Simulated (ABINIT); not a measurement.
# Quasiparticle gap of TlBiSe2 (R-3m) in ABINIT

How does a plane-wave GW calculation on TlBiSe2 (R-3m) run from the first input to the gap?

Method: PBEsol and many-body steps on it, plane waves, in ABINIT 10.8.3.

This is a report of a sequence of runs, with most program output left out.

### Step 1. The structure

Symmetry: R-3m, No. 166, trigonal system. Conventional cell: a = 4.282 Å, b = 4.282 Å, c = 22.755 Å, α = 90.00°, β = 90.00°, γ = 120.00°. Nearest to Tl lie 6 Se at 3.28 Å. Nearest to Bi lie 6 Se at 2.97 Å. Nearest to Se lie 3 Bi at 2.97 Å and 3 Tl at 3.28 Å. Farther neighbours and most contacts between anions are not listed.

The cell and positions are those that the Materials Project relaxed with its own functionals (PBE, PBE+U or r2SCAN), kept fixed. Spin-orbit coupling is left out unless a step names it.

### Step 2. Ground state

This step: ABINIT 10.8.3; DFT, PBEsol, plane waves, norm-conserving pseudopotentials.

The ground-state density comes first.

File run.abi:

```
acell 3*1.0 Angstrom
rprim 
  2.141164201300 1.236201728000 7.584980690000
  -2.141164201300 1.236201728000 7.584980690000
  0.000000000000 -2.472403456000 7.584980690000
ntypat 3
znucl 81 83 34
natom 4
typat 1 2 3 3
xred 
  0.500000000000 0.500000000000 0.500000000000
  0.000000000000 0.000000000000 0.000000000000
  0.738803630000 0.738803630000 0.738803630000
  0.261196370000 0.261196370000 0.261196370000
pp_dirpath "pseudos"
pseudos "Tl.upf, Bi.upf, Se.upf"
ecut 48
ngkpt 4 4 4
nshiftk 1
shiftk 0 0 0
kptopt 1
chksymbreak 0
nband 52
occopt 1
tolvrs 1e-08
nstep 60
prtwf 0
optforces 0
optstress 0
indata_prefix "in"
outdata_prefix "out"
tmpdata_prefix "tmp"
```

Command:

```console
$ OMP_NUM_THREADS=1 mpirun -n 8 abinit run.abi > log
```

It took 2.2 min on 8 MPI ranks of Arm Neoverse V2, shared host; peak memory 2.4 GiB.

This step gave:

```
total energy               : -29925.6582 eV
gap                        : 0.1415 eV
k of the valence top       : 0, 0, 0
k of the conduction bottom : 0, 0, 0
least direct gap           : 0.1415 eV
```

The gap is direct, at Γ.

### Step 3. Bands along the symmetry lines

Levels along a band path, at the cheap level, show where the edges lie and whether the meshes to come will hold them.

File run.abi:

```
acell 3*1.0 Angstrom
rprim 
  2.141164201300 1.236201728000 7.584980690000
  -2.141164201300 1.236201728000 7.584980690000
  0.000000000000 -2.472403456000 7.584980690000
ntypat 3
znucl 81 83 34
natom 4
typat 1 2 3 3
xred 
  0.500000000000 0.500000000000 0.500000000000
  0.000000000000 0.000000000000 0.000000000000
  0.738803630000 0.738803630000 0.738803630000
  0.261196370000 0.261196370000 0.261196370000
pp_dirpath "pseudos"
pseudos "Tl.upf, Bi.upf, Se.upf"
ecut 48
iscf -2
irdden 1
kptopt 0
nkpt 31
kpt 
  0.00000000 0.00000000 0.00000000
  0.12500000 0.12500000 0.12500000
  0.25000000 0.25000000 0.25000000
  0.37500000 0.37500000 0.37500000
  0.50000000 0.50000000 0.50000000
  0.57890624 0.42109376 0.50000000
  0.65781249 0.34218751 0.50000000
  0.73671873 0.26328127 0.50000000
  0.81562497 0.18437503 0.50000000
  0.50000000 -0.18437503 0.18437503
  0.50000000 -0.13828127 0.13828127
  0.50000000 -0.09218751 0.09218751
  0.50000000 -0.04609376 0.04609376
  0.50000000 0.00000000 0.00000000
  0.37500000 0.00000000 0.00000000
  0.25000000 0.00000000 0.00000000
  0.12500000 0.00000000 0.00000000
  0.00000000 0.00000000 0.00000000
  0.08554688 -0.08554688 0.00000000
  0.17109376 -0.17109376 0.00000000
  0.25664064 -0.25664064 0.00000000
  0.34218752 -0.34218752 -0.00000000
  0.65781248 0.00000000 0.34218752
  0.61835936 0.00000000 0.38164064
  0.57890624 0.00000000 0.42109376
  0.53945312 0.00000000 0.46054688
  0.50000000 0.00000000 0.50000000
  0.37500000 0.00000000 0.37500000
  0.25000000 0.00000000 0.25000000
  0.12500000 0.00000000 0.12500000
  0.00000000 0.00000000 0.00000000
istwfk *1
nband 53
nbdbuf 2
tolwfr 1e-08
nstep 40
prtwf 0
prtvol 0
indata_prefix "in"
outdata_prefix "out"
tmpdata_prefix "tmp"
```

Elapsed: 1.7 min, on 8 MPI ranks; peak memory 1.6 GiB; 13 min of CPU time.

This step gave:

```yaml
gap: 0.1415 eV
k_of_the_valence_top: 0, 0, 0
k_of_the_conduction_bottom: 0, 0, 0
least_direct_gap: 0.1415 eV
```

The gap is 0.141 eV, as in the run before at this level.

Electronic bands along the path, in eV, zero at the top of the highest filled band:

| point | band 43 | band 44 | band 45 | band 46 | band 47 | band 48 | band 49 | band 50 |
| --- | --- | --- | --- | --- | --- | --- | --- | --- |
| Γ | -1.91 | -1.28 | -1.28 | 0.00 | 0.14 | 1.65 | 1.65 | 5.01 |
| halfway | -1.79 | -1.32 | -1.32 | -0.47 | 0.77 | 1.77 | 1.77 | 4.11 |
| T | -1.60 | -1.37 | -1.37 | -0.71 | 1.24 | 1.91 | 1.91 | 3.40 |
| halfway | -2.26 | -1.98 | -1.23 | -1.08 | 2.05 | 2.29 | 2.78 | 3.95 |
| H2 | -3.32 | -2.14 | -1.46 | -1.21 | 2.12 | 2.20 | 3.41 | 3.68 |
| jump to H0 | -3.32 | -2.14 | -1.46 | -1.21 | 2.12 | 2.20 | 3.41 | 3.68 |
| halfway | -3.43 | -2.47 | -0.97 | -0.78 | 1.64 | 1.88 | 3.55 | 3.88 |
| L | -2.65 | -2.22 | -1.99 | -1.68 | 2.32 | 2.87 | 3.09 | 4.03 |
| halfway | -2.17 | -1.45 | -1.38 | -0.81 | 1.76 | 1.98 | 2.56 | 4.15 |
| Γ | -1.91 | -1.28 | -1.28 | 0.00 | 0.14 | 1.65 | 1.65 | 5.01 |
| halfway | -2.63 | -1.35 | -0.76 | -0.59 | 1.61 | 1.67 | 2.27 | 4.40 |
| S0 | -3.45 | -2.11 | -1.62 | -0.84 | 1.54 | 2.68 | 3.15 | 4.04 |
| jump to S2 | -3.45 | -2.11 | -1.62 | -0.84 | 1.54 | 2.68 | 3.15 | 4.04 |
| halfway | -3.07 | -2.10 | -1.60 | -0.73 | 0.99 | 2.38 | 2.87 | 4.01 |
| F | -3.24 | -1.40 | -1.30 | -0.26 | 0.36 | 1.59 | 2.10 | 4.10 |
| halfway | -2.17 | -1.59 | -1.36 | -1.04 | 1.99 | 2.51 | 2.55 | 3.86 |
| Γ | -1.91 | -1.28 | -1.28 | 0.00 | 0.14 | 1.65 | 1.65 | 5.01 |

### Step 4. Empty states on the mesh, 4×4×4 mesh, 280 bands

The sums over transitions need many empty states on a uniform mesh; this step solves for them.

File run.abi:

```
acell 3*1.0 Angstrom
rprim 
  2.141164201300 1.236201728000 7.584980690000
  -2.141164201300 1.236201728000 7.584980690000
  0.000000000000 -2.472403456000 7.584980690000
ntypat 3
znucl 81 83 34
natom 4
typat 1 2 3 3
xred 
  0.500000000000 0.500000000000 0.500000000000
  0.000000000000 0.000000000000 0.000000000000
  0.738803630000 0.738803630000 0.738803630000
  0.261196370000 0.261196370000 0.261196370000
pp_dirpath "pseudos"
pseudos "Tl.upf, Bi.upf, Se.upf"
ecut 48
ngkpt 4 4 4
nshiftk 1
shiftk 0 0 0
kptopt 1
chksymbreak 0
iscf -2
irdden 1
istwfk *1
nband 280
nbdbuf 24
tolwfr 1e-09
nstep 60
prtvol 0
indata_prefix "in"
outdata_prefix "out"
tmpdata_prefix "tmp"
```

The job ended after 7.7 min (8 MPI ranks; peak memory 2.1 GiB; 62 min of CPU time).

This step gave:

```
gap                                                           : 0.1415 eV
k of the valence top                                          : 0, 0, 0
k of the conduction bottom                                    : 0, 0, 0
least direct gap                                              : 0.1415 eV
k points computed                                             : 13
lowest point of the top converged band, above the valence top : 74.7976 eV
```

On this mesh the gap is 0.141 eV.

### Step 5. Screening, 4×4×4 mesh, 131 bands, screening to 114.3 eV

The RPA dielectric matrix is built and inverted for each q.

This step: RPA screening on PBEsol, plane waves, norm-conserving pseudopotentials.

run.abi, as its differences from that of step 4:

```diff
@@ -22,10 +22,11 @@
 chksymbreak 0
-iscf -2
-irdden 1
 istwfk *1
-nband 280
-nbdbuf 24
-tolwfr 1e-09
-nstep 60
-prtvol 0
+occopt 1
+irdwfk 1
+optdriver 3
+nband 131
+ecuteps 4.2
+inclvkb 2
+awtr 1
+symchi 1
 indata_prefix "in"
@@ -33 +34,2 @@
 tmpdata_prefix "tmp"
+gwmem 10
```

Command:

```console
$ OMP_NUM_THREADS=2 mpirun -n 4 abinit run.abi > log
```

It took 38 min on 4 MPI ranks; peak memory 1.8 GiB; 3.2 h of CPU time.

This step gave:

```
ε∞ with local fields, on this mesh, along the program's q direction : 86.78
the same without local fields                                       : 96.13
plasma frequency                                                    : 32.45 eV
plane waves in the screening matrix                                 : 337
```

Local fields lower ε∞ by 10 %.

### Step 6. Self-energy, 4×4×4 mesh, 131 bands, screening to 114.3 eV

The self-energy is evaluated for the states that the input lists, and the levels follow from it, in one-shot runs by the linearised quasiparticle equation.

This step: G0W0 on PBEsol, plane waves, norm-conserving pseudopotentials.

run.abi, as its differences from that of step 5:

```diff
@@ -25,8 +25,15 @@
 irdwfk 1
-optdriver 3
+optdriver 4
 nband 131
+gwcalctyp 0
+ecutsigx 48
+symsigma 1
+nkptgw 1
+kptgw 
+  0.0000000000 0.0000000000 0.0000000000
+bdgw 
+  44 49
 ecuteps 4.2
-inclvkb 2
-awtr 1
-symchi 1
+irdscr 1
+ppmodel 1
 indata_prefix "in"
@@ -34,2 +41,2 @@
 tmpdata_prefix "tmp"
-gwmem 10
+gwmem 00
```

Command:

```console
$ OMP_NUM_THREADS=1 mpirun -n 8 abinit run.abi > log
```

Run time: 22 s. Hardware: 8 MPI ranks; peak memory 4.6 GiB; 2.9 min of CPU time.

Numbers from this step:

```yaml
g0w0_gap_on_the_points_computed: 0.1840 eV
starting_gap_on_the_mesh: 0.1415 eV
k_of_the_valence_top: 0, 0, 0
k_of_the_conduction_bottom: 0, 0, 0
z_at_the_valence_top: 0.793
z_at_the_conduction_bottom: 0.806
least_direct_g0w0_gap_on_the_computed_points: 0.1840 eV
```

The gap on the mesh goes from 0.14 eV to 0.18 eV, a correction of +0.04 eV.

Limits: finite bands, cutoff and mesh; model gap, bands may invert with spin-orbit coupling; no spin-orbit coupling. v1 is the top filled band, c1 the lowest empty one. The levels before and after the correction (eV, zero at the valence-band top of each column):

|  | conduction bottom | valence top |
| --- | --- | --- |
| Kohn-Sham | 0.14 | 0.00 |
| G0W0 | 0.18 | 0.00 |

|  | level | energy (eV) |
| --- | --- | --- |
| Kohn-Sham | Γ v3-v2 | -1.275 |
| Kohn-Sham | Γ v1 | 0.000 |
| Kohn-Sham | Γ c1 | 0.141 |
| Kohn-Sham | Γ c2-c3 | 1.647 |
| G0W0 | Γ v3-v2 | -1.487 |
| G0W0 | Γ v1 | 0.000 |
| G0W0 | Γ c1 | 0.184 |
| G0W0 | Γ c2-c3 | 1.881 |

### Step 7. Where the time went

Times are wall times on the hardware named with each run, good to a factor of about two.

| step | time | share | memory (GiB) |
| --- | --- | --- | --- |
| ground state | 2.2 min | 4 % | 2.4 |
| bands along the symmetry lines | 1.7 min | 3 % | 1.6 |
| empty states on the mesh | 7.7 min | 15 % | 2.1 |
| screening | 38 min | 76 % | 1.8 |
| self-energy | 22 s | 1 % | 4.6 |

### Step 8. Outcome

| Quantity | Value |
| --- | --- |
| PBEsol gap | 0.14 eV, direct |
| G0W0 gap on the mesh | 0.18 eV |
| GW settings | 4×4×4 mesh, 131 bands, screening to 114.3 eV, Godby-Needs plasmon pole |
| known limits | not at the basis limit; model gap, bands may invert with spin-orbit coupling; mesh may overstate the screening; no spin-orbit coupling |

**Reading.** G0W0 moves the gap on the mesh from 0.14 eV to 0.18 eV (+0.04 eV), with Z of 0.79 and 0.81 at the edges. Local fields lower the RPA ε∞ on this mesh from 96.13 to 86.78. Only 1 of the mesh's irreducible points was corrected, so a valley elsewhere could overtake. The dearest step here is «screening». Bands and cutoff are finite, so the gap is not at the basis limit. The miss can reach some tenths of an eV and take either sign; the mesh is an error of its own. In the G0W0 run levels were corrected at 1 k point alone, so a gap called «on the mesh» is the least over those, and an edge elsewhere would be missed. Where an edge is built on 6p states of lead, bismuth or thallium, scalar-relativistic gaps usually stand too wide, by a few tenths to over one eV. With atoms this heavy and so narrow a gap, spin-orbit coupling can invert the bands. These scalar-relativistic gaps are then model values, not to be set against experiment, and a spin-orbit change taken from DFT can't simply be added. The RPA ε∞ on this mesh reaches over 25; with a narrow direct gap a coarse mesh can overstate it, and the correction is then too small.

[Paths, hosts, dates, memory and timing lines, banners, echoed tables and standing remarks are left out of the program output.]

[Logs are printed without paths, hosts, clocks, repeated set-up lines and the standing remarks that a program may print on its own settings, such as how far it seeks lower states.]

[Runs of the session that timed out or met a known fault of the program may be left out.]

[Hosts, paths, dates, database ids (printed as entryN), source tags and the programs' standing remarks are cut or masked in the printed files.]

[G0W0 gaps are taken among the corrected bands and points alone; a level outside them can change the order at an edge.]

[Where the unnamed code stands beside ABINIT at settings called matched, ABINIT's density can come from a denser mesh and the files from another edition; pairs whose starting gaps differed by over 0.03 eV were left out, so agreement reads better than it is.]
